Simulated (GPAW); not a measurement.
# S K edges of 7 compounds: what sets the onset?

Does the rising S K edge follow the band gap or the bond length? All spectra come from one set-up (GPAW, LDA, full core hole (charged cell), supercells with 5.4 to 7.7 Å between holes, Gaussian full width 0.9 eV up to 4 eV, rising linearly to 3.5 eV at 25 eV).

The database entry behind the starting cell differs from later determinations by our own check (about 0.35 % long), so it need not match the best structure at ambient conditions.

## (1) The compounds, by rising edge

| crystal | nearest neighbours | gap on the mesh (eV) | own zero (eV) | rising edge (eV) | area from −2 to 6 eV about the zero | first maximum above the zero (eV) |
| --- | --- | --- | --- | --- | --- | --- |
| K2S (Fm-3m) | 8 K at 3.20 Å | 2.12 | 2455.9 | 2457.2 | 5.8 | 1.6 |
| CdPS3 (R3) | 1 P at 2.02 Å | 1.59 | 2457.2 | 2457.4 | 7.6 | 1.0 |
| SnS (Fm-3m) | 6 Sn at 2.90 Å | 0.88 | 2456.7 | 2457.5 | 8.9 | 2.7 |
| CdS (Greenockite, P6_3mc) | 1 Cd at 2.53 Å and 3 Cd at 2.54 Å | 0.89 | 2456.2 | 2458.0 | 7.3 | 2.9 |
| SiS2 (I-42d) | 2 Si at 2.13 Å | 2.85 | 2458.4 | 2458.1 | 8.0 | 0.4 |
| ZnS (F-43m) | 4 Zn at 2.34 Å | 1.86 | 2457.2 | 2458.7 | 7.0 | 2.9 |
| BeS (F-43m) | 4 Be at 2.10 Å | 2.99 | 2458.7 | 2460.4 | 7.5 | 3.6 |

The rising edge is where the scaled intensity first reaches 0.6 (total-energy differences plus the lowest empty eigenvalue of the charged cell, less 16.8 eV, the free-atom term for the hole's spin). Curves have a mean of 1 over their first 20 eV. LDA lowers all energies by about 9 eV against PBE.

The spectra, energy from 2455.9 eV:

| E (eV) | K2S | CdPS3 | SnS | CdS | SiS2 | ZnS | BeS |
| --- | --- | --- | --- | --- | --- | --- | --- |
| -2.0 | 0.00 | 0.00 | 0.00 | 0.00 | 0.00 | 0.00 | 0.00 |
| -0.5 | 0.00 | 0.00 | 0.00 | 0.00 | 0.00 | 0.00 | 0.00 |
| 1.0 | 0.37 | 0.10 | 0.32 | 0.10 | 0.00 | 0.00 | 0.00 |
| 2.5 | 0.65 | 2.54 | 1.90 | 1.46 | 2.11 | 0.40 | 0.01 |
| 4.0 | 1.20 | 1.28 | 3.19 | 1.53 | 1.21 | 1.95 | 0.33 |
| 5.5 | 1.65 | 0.80 | 0.35 | 1.39 | 0.95 | 1.72 | 1.79 |
| 7.0 | 2.22 | 0.73 | 0.07 | 1.49 | 0.90 | 1.39 | 1.84 |
| 8.5 | 0.62 | 1.14 | 0.28 | 0.71 | 1.02 | 1.48 | 1.46 |
| 10.0 | 0.68 | 1.12 | 0.35 | 0.63 | 1.08 | 0.87 | 1.19 |
| 11.5 | 0.79 | 0.91 | 0.94 | 0.59 | 0.77 | 0.52 | 1.00 |
| 13.0 | 0.61 | 0.67 | 1.10 | 1.04 | 0.79 | 0.55 | 0.95 |
| 14.5 | 0.69 | 0.68 | 1.05 | 1.23 | 0.86 | 0.94 | 0.84 |
| 16.0 | 0.87 | 0.84 | 0.89 | 1.02 | 0.81 | 1.09 | 1.06 |
| 17.5 | 1.21 | 0.89 | 0.97 | 0.81 | 0.92 | 1.11 | 0.92 |
| 19.0 | 1.36 | 0.89 | 1.10 | 0.68 | 1.04 | 0.80 | 0.72 |
| 20.5 | 1.10 | 0.98 | 1.03 | 0.71 | 0.91 | 0.64 | 0.66 |
| 22.0 | 0.96 | 0.94 | 1.14 | 0.89 | 0.85 | 0.67 | 0.55 |
| 23.5 | 0.96 | 0.86 | 1.13 | 1.10 | 0.80 | 0.70 | 0.52 |
| 25.0 | 0.90 | 0.87 | 0.98 | 1.21 | 0.77 | 0.70 | 0.55 |
| 26.5 | 0.93 | 0.88 | 0.87 | 1.17 | 0.76 | 0.77 | 0.59 |
| 28.0 | 0.95 | 0.89 | 0.91 | 1.08 | 0.76 | 1.03 | 0.63 |
| 29.5 | 0.86 | 0.89 | 0.96 | 1.06 | 0.75 | 1.18 | 0.62 |

## (2) Reading

The rising edge spans 3.1 eV, from K2S (Fm-3m) to BeS (F-43m). Its correlation with the gap is moderate (r = +0.60, slope +0.76 eV per eV), and that with the nearest distance moderate (r = -0.53). The zeros themselves follow the gap with a slope of +0.95 (r = +0.76). The curves also reach 0.6 at different heights above their zeros (-0.3 to 1.8 eV), depending on how much absorber p character the lowest empty bands hold. Predicting each rising edge from a line through the other rows misses by 1.0 eV on average, against 0.9 eV for the others' mean, so the gap is little or no better a guide than the mean. Farthest from the straight line in the gap is BeS (F-43m) (+1.3 eV). With 7 compounds this is a sample, not a law.

 Lifetime broadening is put in by hand, and intensities beyond about 20 eV depend on it. Meshes are coarse enough for small ripples in K2S (Fm-3m), CdPS3 (R3), SnS (Fm-3m), CdS (Greenockite, P6_3mc), SiS2 (I-42d), ZnS (F-43m) and BeS (F-43m). Some cells keep the holes under 6.5 Å apart, so shapes are probably not fully converged. CdPS3 (R3) has several inequivalent sites of the absorber; only the listed one is shown, while a measurement adds them all. The structures are entries of the Crystallography Open Database, used as given.

Measured cost of this study's runs, whether or not they are used above (GPAW, LDA), on shared hosts:

| run | formula | atoms | k-mesh | cutoff | spectrum's k-mesh | empty bands | core hole | hardware | runs | wall time |
| --- | --- | --- | --- | --- | --- | --- | --- | --- | --- | --- |
| SCF | SiS2; SnS | 2 to 24 | 2×2×2 to 7×7×7 | 430 eV | – | – | – | 4 MPI ranks of Arm Neoverse V1 | 9 | 3.5 to 58 s each |
| core-level spectrum | SiS2; SnS | 8 to 24 | 2×2×2 to 3×3×3 | 430 eV | 2×2×2 to 4×4×4 | 119 to 306 | FCH | 4 MPI ranks of Arm Neoverse V1 | 2 | 41 s to 9.1 min each |
| SCF | CdS | 4 to 12 | 3×3×3 to 7×7×4 | 430 eV | – | – | – | 4 MPI ranks of AMD EPYC 7R13 (Zen 3) | 6 | 12 to 29 s each |
| core-level spectrum | CdS | 12 | 3×3×3 | 430 eV | 4×4×4 | 182 | FCH | 4 MPI ranks of AMD EPYC 7R13 (Zen 3) | 1 | 3.3 min |
| SCF | ZnS; BeS; K2S | 2 to 12 | 3×3×3 to 9×9×9 | 300 eV to 500 eV | – | – | – | 4 MPI ranks of Arm Neoverse V2 | 11 | 3 to 15 s each |
| core-level spectrum | ZnS; BeS; K2S | 8 to 12 | 3×3×3 to 4×3×4 | 430 eV to 500 eV | 3×3×3 to 5×5×5 | 97 to 242 | FCH | 4 MPI ranks of Arm Neoverse V2 | 3 | 25 s to 1.8 min each |
| SCF | CdPS3 | 10 | 3×3×3 | 430 eV | – | – | – | 4 MPI ranks of Intel Xeon Platinum 8488C (Sapphire Rapids) | 2 | 17 to 20 s each |
| core-level spectrum | CdPS3 | 10 | 3×3×3 | 430 eV | 3×3×3 | 132 | FCH | 4 MPI ranks of Intel Xeon Platinum 8488C (Sapphire Rapids) | 1 | 51 s |

[Hosts, paths, dates, database ids (printed as entryN), source tags and the programs' standing remarks are cut or masked in the printed files.]
